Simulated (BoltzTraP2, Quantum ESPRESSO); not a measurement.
**Strain and the band edges of GaAs**

What does a small strain do to the gap and valleys of GaAs?

Method: DFT PBEsol, scalar-relativistic, plane waves, PseudoDojo norm-conserving pseudopotentials, in Quantum ESPRESSO 7.5.

**What experiment says.**

“Evidence of valence band perturbations in GaAsN/GaAs(001): A combined variable-angle spectroscopic ellipsometry and modulated photoreflectance investigation” (2008, arxiv:0805.2212) reports for GaAs, zincblende, by variable-angle spectroscopic ellipsometry, parametric critical-point fit (semi-insulating GaAs(001) reference substrate with native oxide, 300 K): band gap (direct gap E0 at Gamma from ellipsometry) 1.412 ± 0.01 eV.

This is a report of a sequence of runs, with most program output left out.

## Step 1: The structure

The structure is cubic, space group F-43m (No. 216). Conventional cell: a = 5.654 Å, b = 5.654 Å, c = 5.654 Å, α = 90.00°, β = 90.00°, γ = 90.00°. Nearest to Ga lie 4 As at 2.45 Å. Nearest to As lie 4 Ga at 2.45 Å. Farther neighbours are not listed.

## Step 2: Ground state

The self-consistent density of the unstrained cell, on which its band runs build.

The input, scf.in:

```
&control
   calculation = 'scf'
   prefix = 'x'
   outdir = './tmp'
   pseudo_dir = './pseudo'
   tprnfor = .true.
   tstress = .true.
/
&system
   ibrav = 0
   nat = 2
   ntyp = 2
   ecutwfc = 84.0
   occupations = 'fixed'
   nbnd = 16
/
&electrons
   conv_thr = 1.0d-12
   mixing_beta = 0.7
   electron_maxstep = 100
/
ATOMIC_SPECIES
 Ga     69.7230  Ga.upf
 As     74.9216  As.upf
CELL_PARAMETERS angstrom
     0.000000000    2.826850000    2.826850000
     2.826850000    0.000000000    2.826850000
     2.826850000    2.826850000    0.000000000
ATOMIC_POSITIONS crystal
 Ga     0.000000000   0.000000000   0.000000000
 As     0.750000000   0.750000000   0.750000000
K_POINTS automatic
 12 12 12 0 0 0
```

Started as:

```console
> OMP_NUM_THREADS=1 mpirun -n 8 pw.x -nk 8 -in scf.in > scf.out
```

It took 8.8 s on 8 MPI ranks of Intel Xeon 6975P-C (Granite Rapids), shared host; peak memory 0.08 GiB.

This step gave:

```
free energy                  : -4960.8415 eV
energy per atom              : -2480.4207 eV
volume per atom              : 22.59 Å³
pressure                     : 0.2800 GPa
gap on the ground-state mesh : 0.4423 eV
```

At this level the gap is 0.44 eV on the k-mesh of the self-consistent run, which can miss the band edges.

## Step 3: Curvature at the band edges

Central differences along 13 directions give the curvature at each extremum. Two step lengths are used, which the caption names.

The input, bands.in:

```
&control
  verbosity = 'high'
   calculation = 'bands'
   prefix = 'x'
   outdir = './tmp'
   pseudo_dir = './pseudo'
/
&system
  nbnd = 22
   ibrav = 0
   nat = 2
   ntyp = 2
   ecutwfc = 84.0
   occupations = 'fixed'
/
&electrons
  diago_full_acc = .true.
  diago_thr_init = 1.0d-9
   conv_thr = 1.0d-12
   mixing_beta = 0.7
   electron_maxstep = 100
/
ATOMIC_SPECIES
 Ga     69.7230  Ga.upf
 As     74.9216  As.upf
CELL_PARAMETERS angstrom
     0.000000000    2.826850000    2.826850000
     2.826850000    0.000000000    2.826850000
     2.826850000    2.826850000    0.000000000
ATOMIC_POSITIONS crystal
 Ga     0.000000000   0.000000000   0.000000000
 As     0.750000000   0.750000000   0.750000000
K_POINTS crystal
 212
   0.000000000  0.000000000  0.000000000 1
   0.000000000  0.003599257  0.003599257 1
   0.003599257  0.000000000  0.003599257 1
   0.003599257  0.003599257  0.000000000 1
   0.002545059  0.002545059  0.005090118 1
  -0.002545059  0.002545059  0.000000000 1
   0.002545059  0.005090118  0.002545059 1
  -0.002545059  0.000000000  0.002545059 1
      [... 204 more points cut here ...]
```

Started as:

```console
> OMP_NUM_THREADS=1 mpirun -n 8 pw.x -nk 8 -in bands.in > bands.out
```

The job ended after 19 s (8 MPI ranks; peak memory 0.08 GiB; 2.5 min of CPU time).

Numbers from this step:

```
gap                             : 0.4423 eV
least direct gap at the extrema : 0.4423 eV
```

Principal masses from central differences at 0.008 and 0.03 1/Å; none where several bands meet, where no mass tensor could be fitted or where the gap at the point is too small for a parabola; 0.04 and 0.08 1/Å away from Γ, where the plane-wave count jumps with k. Band extrema:

```tsv
band	point	k1	k2	k3	valleys in the zone	degeneracy	E - E_VBM (eV)	direct gap there (eV)	m1 (m_e)	m2 (m_e)	m3 (m_e)	DOS mass of one valley (m_e)	conductivity mass (m_e)	non-parabolicity (1/eV)
conduction	Γ	0	0	0	1	1	0.4423	0.4423	0.0262	0.0262	0.0262	0.0262	0.0262	2.2
conduction	L	0	0	-0.5	4	1	0.9316	2.075	0.102	0.102	1.55	0.253	0.148	0.36
conduction	Γ-X 0.86	0	0.4303	0.4303	6	1	1.322	3.931	0.219	0.219	1.1	0.375	0.299	-
valence	Γ	0	0	0	1	3	0	0.4423	-	-	-	-	-	-
```

The refined gap is 0.442 eV, within a few meV of the value on the ground-state mesh. The valence top is threefold here, which spin–orbit coupling would split.

## Step 4: Ground state of the strained cell: uniform, +1 %

Uniform scaling of the cell gives the volume potentials and the stiffness against it.

The cell differs from the one that the last finished run ended in (a 3.998 → 4.038 Å, b 3.998 → 4.038 Å, c 3.998 → 4.038 Å).

Changes to scf.in since step 2:

```diff
@@ -17,3 +17,3 @@
 &electrons
-   conv_thr = 1.0d-12
+   conv_thr = 1.0d-10
    mixing_beta = 0.7
@@ -25,5 +25,5 @@
 CELL_PARAMETERS angstrom
-     0.000000000    2.826850000    2.826850000
-     2.826850000    0.000000000    2.826850000
-     2.826850000    2.826850000    0.000000000
+     0.000000000    2.855118500    2.855118500
+     2.855118500    0.000000000    2.855118500
+     2.855118500    2.855118500    0.000000000
 ATOMIC_POSITIONS crystal
@@ -32,2 +32,2 @@
 K_POINTS automatic
- 12 12 12 0 0 0
+ 8 8 8 0 0 0
```

Started as:

```console
> OMP_NUM_THREADS=1 mpirun -n 8 pw.x -nk 8 -in scf.in > scf.out
```

Wall time 4.9 s (8 MPI ranks); peak memory 0.25 GiB.

The run ends at a pressure of -1.71 GPa.

## Step 5: Strained cell: uniform, +1 %

The levels at the band extrema in this cell.

The input, bands.in:

```
&control
  verbosity = 'high'
   calculation = 'bands'
   prefix = 'x'
   outdir = './tmp'
   pseudo_dir = './pseudo'
/
&system
  nbnd = 22
   ibrav = 0
   nat = 2
   ntyp = 2
   ecutwfc = 84.0
   occupations = 'fixed'
/
&electrons
  diago_full_acc = .true.
  diago_thr_init = 1.0d-9
   conv_thr = 1.0d-10
   mixing_beta = 0.7
   electron_maxstep = 100
/
ATOMIC_SPECIES
 Ga     69.7230  Ga.upf
 As     74.9216  As.upf
CELL_PARAMETERS angstrom
     0.000000000    2.855118500    2.855118500
     2.855118500    0.000000000    2.855118500
     2.855118500    2.855118500    0.000000000
ATOMIC_POSITIONS crystal
 Ga     0.000000000   0.000000000   0.000000000
 As     0.750000000   0.750000000   0.750000000
K_POINTS crystal
 6
   0.000000000  0.000000000  0.000000000 1
   0.000000000  0.500000000  0.000000000 1
   0.500000000  0.000000000  0.000000000 1
   0.000000000  0.000000000  0.500000000 1
   0.500000000  0.500000000  0.500000000 1
   0.000000000  0.000000000  0.000000000 1
```

Started as:

```console
> OMP_NUM_THREADS=1 mpirun -n 8 pw.x -nk 8 -in bands.in > bands.out
```

Run time: 1.6 s. Hardware: 8 MPI ranks; peak memory 0.25 GiB.

From the highest filled level of the list; bands 1 to 14 are filled. Levels at the listed points:

```tsv
k1	k2	k3	band 12 (eV)	band 13 (eV)	band 14 (eV)	band 15 (eV)	band 16 (eV)	band 17 (eV)
0	0	0	0	0	0	0.2219	3.699	3.699
0	0.5	0	-6.511	-1.1	-1.1	0.8488	4.588	4.588
0.5	0	0	-6.511	-1.1	-1.1	0.8488	4.588	4.588
0	0	0.5	-6.511	-1.1	-1.1	0.8488	4.588	4.588
0.5	0.5	0.5	-6.511	-1.1	-1.1	0.8488	4.588	4.588
0	0	0	0	0	0	0.2219	3.699	3.699
```

## Step 6: Ground state of the strained cell: uniform, -1 %

The opposite sign, so that central differences cancel the even orders.

The cell differs from the one that the last finished run ended in (a 4.038 → 3.958 Å, b 4.038 → 3.958 Å, c 4.038 → 3.958 Å).

Changes to scf.in since step 4:

```diff
@@ -25,5 +25,5 @@
 CELL_PARAMETERS angstrom
-     0.000000000    2.855118500    2.855118500
-     2.855118500    0.000000000    2.855118500
-     2.855118500    2.855118500    0.000000000
+     0.000000000    2.798581500    2.798581500
+     2.798581500    0.000000000    2.798581500
+     2.798581500    2.798581500    0.000000000
 ATOMIC_POSITIONS crystal
```

Started as:

```console
> OMP_NUM_THREADS=1 mpirun -n 8 pw.x -nk 8 -in scf.in > scf.out
```

Run time: 4.1 s. Hardware: 8 MPI ranks; peak memory 0.25 GiB; 31 s of CPU time.

The run ends at a pressure of 2.54 GPa.

## Step 7: Strained cell: uniform, -1 %

Changes to bands.in since step 5:

```diff
@@ -26,5 +26,5 @@
 CELL_PARAMETERS angstrom
-     0.000000000    2.855118500    2.855118500
-     2.855118500    0.000000000    2.855118500
-     2.855118500    2.855118500    0.000000000
+     0.000000000    2.798581500    2.798581500
+     2.798581500    0.000000000    2.798581500
+     2.798581500    2.798581500    0.000000000
 ATOMIC_POSITIONS crystal
```

Started as:

```console
> OMP_NUM_THREADS=1 mpirun -n 8 pw.x -nk 8 -in bands.in > bands.out
```

Run time: 1.6 s. Hardware: 8 MPI ranks; peak memory 0.25 GiB.

From the highest filled level of the list; bands 1 to 14 are filled. Levels at the listed points:

```tsv
k1	k2	k3	band 12 (eV)	band 13 (eV)	band 14 (eV)	band 15 (eV)	band 16 (eV)	band 17 (eV)
0	0	0	0	0	0	0.6678	3.715	3.715
0	0.5	0	-6.839	-1.191	-1.191	1.015	4.609	4.609
0.5	0	0	-6.839	-1.191	-1.191	1.015	4.609	4.609
0	0	0.5	-6.839	-1.191	-1.191	1.015	4.609	4.609
0.5	0.5	0.5	-6.839	-1.191	-1.191	1.015	4.609	4.609
0	0	0	0	0	0	0.6678	3.715	3.715
```

## Step 8: Ground state of the strained cell: along z, +1 %

A stretch along z lowers the symmetry: it can split degenerate edges and shift valleys on the z axis against those on x and y.

The cell differs from the one that the last finished run ended in (a 3.958 → 4.018 Å, b 3.958 → 4.018 Å, c 3.958 → 3.998 Å, γ 60.0 → 59.7°).

Changes to scf.in since step 6:

```diff
@@ -25,5 +25,5 @@
 CELL_PARAMETERS angstrom
-     0.000000000    2.798581500    2.798581500
-     2.798581500    0.000000000    2.798581500
-     2.798581500    2.798581500    0.000000000
+     0.000000000    2.826850000    2.855118500
+     2.826850000    0.000000000    2.855118500
+     2.826850000    2.826850000    0.000000000
 ATOMIC_POSITIONS crystal
```

Started as:

```console
> OMP_NUM_THREADS=1 mpirun -n 8 pw.x -nk 8 -in scf.in > scf.out
```

The job ended after 7.8 s (8 MPI ranks; peak memory 0.25 GiB).

The run ends at a pressure of -0.43 GPa.

## Step 9: Strained cell: along z, +1 %

Changes to bands.in since step 7:

```diff
@@ -26,5 +26,5 @@
 CELL_PARAMETERS angstrom
-     0.000000000    2.798581500    2.798581500
-     2.798581500    0.000000000    2.798581500
-     2.798581500    2.798581500    0.000000000
+     0.000000000    2.826850000    2.855118500
+     2.826850000    0.000000000    2.855118500
+     2.826850000    2.826850000    0.000000000
 ATOMIC_POSITIONS crystal
```

Started as:

```console
> OMP_NUM_THREADS=1 mpirun -n 8 pw.x -nk 8 -in bands.in > bands.out
```

The job ended after 1.9 s (8 MPI ranks; peak memory 0.25 GiB).

From the highest filled level of the list; bands 1 to 14 are filled. Levels at the listed points:

```tsv
k1	k2	k3	band 12 (eV)	band 13 (eV)	band 14 (eV)	band 15 (eV)	band 16 (eV)	band 17 (eV)
0	0	0	-0.0578	0	0	0.3477	3.678	3.678
0	0.5	0	-6.636	-1.189	-1.108	0.882	4.545	4.612
0.5	0	0	-6.636	-1.189	-1.108	0.882	4.545	4.612
0	0	0.5	-6.636	-1.189	-1.108	0.882	4.545	4.612
0.5	0.5	0.5	-6.636	-1.189	-1.108	0.882	4.545	4.612
0	0	0	-0.0578	0	0	0.3477	3.678	3.678
```

## Step 10: Ground state of the strained cell: along z, -1 %

The cell differs from the one that the last finished run ended in (a 4.018 → 3.978 Å, b 4.018 → 3.978 Å, α 60.2 → 59.8°, β 60.2 → 59.8°, γ 59.7 → 60.3°).

Changes to scf.in since step 8:

```diff
@@ -25,4 +25,4 @@
 CELL_PARAMETERS angstrom
-     0.000000000    2.826850000    2.855118500
-     2.826850000    0.000000000    2.855118500
+     0.000000000    2.826850000    2.798581500
+     2.826850000    0.000000000    2.798581500
      2.826850000    2.826850000    0.000000000
```

Started as:

```console
> OMP_NUM_THREADS=1 mpirun -n 8 pw.x -nk 8 -in scf.in > scf.out
```

The job ended after 7.6 s (8 MPI ranks; peak memory 0.25 GiB).

The run ends at a pressure of 0.98 GPa.

## Step 11: Strained cell: along z, -1 %

Changes to bands.in since step 9:

```diff
@@ -26,4 +26,4 @@
 CELL_PARAMETERS angstrom
-     0.000000000    2.826850000    2.855118500
-     2.826850000    0.000000000    2.855118500
+     0.000000000    2.826850000    2.798581500
+     2.826850000    0.000000000    2.798581500
      2.826850000    2.826850000    0.000000000
```

Started as:

```console
> OMP_NUM_THREADS=1 mpirun -n 8 pw.x -nk 8 -in bands.in > bands.out
```

The job ended after 1.7 s (8 MPI ranks; peak memory 0.25 GiB).

From the highest filled level of the list; bands 1 to 14 are filled. Levels at the listed points:

```tsv
k1	k2	k3	band 12 (eV)	band 13 (eV)	band 14 (eV)	band 15 (eV)	band 16 (eV)	band 17 (eV)
0	0	0	-0.0574	-0.0574	0	0.4773	3.655	3.682
0	0.5	0	-6.764	-1.239	-1.157	0.9182	4.529	4.603
0.5	0	0	-6.764	-1.239	-1.157	0.9182	4.529	4.603
0	0	0.5	-6.764	-1.239	-1.157	0.9182	4.529	4.603
0.5	0.5	0.5	-6.764	-1.239	-1.157	0.9182	4.529	4.603
0	0	0	-0.0574	-0.0574	0	0.4773	3.655	3.682
```

## Step 12: Ground state of the strained cell: shear along [111], +1 %

A shear along [111] gives the trigonal potential and C44. The ions follow it, since the sublattices can shift against each other.

The cell differs from the one that the last finished run ended in (a 3.978 → 4.038 Å, b 3.978 → 4.038 Å, c 3.998 → 4.038 Å, α 59.8 → 58.7°, β 59.8 → 58.7°, γ 60.3 → 58.7°).

The input, relax.in:

```
&control
   calculation = 'relax'
   prefix = 'x'
   outdir = './tmp'
   pseudo_dir = './pseudo'
   tprnfor = .true.
   tstress = .true.
   forc_conv_thr = 2.0d-05
   etot_conv_thr = 1.0d-07
   nstep = 40
/
&system
   ibrav = 0
   nat = 2
   ntyp = 2
   ecutwfc = 84.0
   occupations = 'fixed'
   nbnd = 16
/
&electrons
   conv_thr = 1.0d-10
   mixing_beta = 0.7
   electron_maxstep = 100
/
&ions
/
ATOMIC_SPECIES
 Ga     69.7230  Ga.upf
 As     74.9216  As.upf
CELL_PARAMETERS angstrom
     0.056537000    2.855118500    2.855118500
     2.855118500    0.056537000    2.855118500
     2.855118500    2.855118500    0.056537000
ATOMIC_POSITIONS crystal
 Ga     0.000000000   0.000000000   0.000000000
 As     0.750000000   0.750000000   0.750000000
K_POINTS automatic
 8 8 8 0 0 0
```

Started as:

```console
> OMP_NUM_THREADS=1 mpirun -n 8 pw.x -nk 8 -in relax.in > relax.out
```

Run time: 26 s. Hardware: 8 MPI ranks; peak memory 0.25 GiB; 3.4 min of CPU time.

The relaxation ends 1.5 meV an atom lower, with a largest force of 2.5e-5 eV/Å.

## Step 13: Strained cell: shear along [111], +1 %

Changes to bands.in since step 11:

```diff
@@ -26,8 +26,8 @@
 CELL_PARAMETERS angstrom
-     0.000000000    2.826850000    2.798581500
-     2.826850000    0.000000000    2.798581500
-     2.826850000    2.826850000    0.000000000
+     0.056537000    2.855118500    2.855118500
+     2.855118500    0.056537000    2.855118500
+     2.855118500    2.855118500    0.056537000
 ATOMIC_POSITIONS crystal
- Ga     0.000000000   0.000000000   0.000000000
- As     0.750000000   0.750000000   0.750000000
+ Ga    -0.001315478  -0.001315478  -0.001315478
+ As     0.751315478   0.751315478   0.751315478
 K_POINTS crystal
```

Started as:

```console
> OMP_NUM_THREADS=1 mpirun -n 8 pw.x -nk 8 -in bands.in > bands.out
```

Wall time 1.6 s (8 MPI ranks); peak memory 0.25 GiB; 10 s of CPU time.

From the highest filled level of the list; bands 1 to 14 are filled. Levels at the listed points:

```tsv
k1	k2	k3	band 12 (eV)	band 13 (eV)	band 14 (eV)	band 15 (eV)	band 16 (eV)	band 17 (eV)
0	0	0	-0.2501	0	0	0.3402	3.448	3.74
0	0.5	0	-6.735	-1.333	-1.209	0.7524	4.417	4.537
0.5	0	0	-6.735	-1.333	-1.209	0.7524	4.417	4.537
0	0	0.5	-6.735	-1.333	-1.209	0.7524	4.417	4.537
0.5	0.5	0.5	-6.803	-1.077	-1.077	1.134	4.663	4.663
0	0	0	-0.2501	0	0	0.3402	3.448	3.74
```

(Continued in part 2 of 2.)

[Launcher and loader lines and one remark on files are left out of these logs.]

[Logs are printed without paths, hosts, clocks, repeated set-up lines and the standing remarks that a program may print on its own settings, such as how far it seeks lower states.]

[Hosts, paths, dates, database ids (printed as entryN), source tags and the programs' standing remarks are cut or masked in the printed files.]
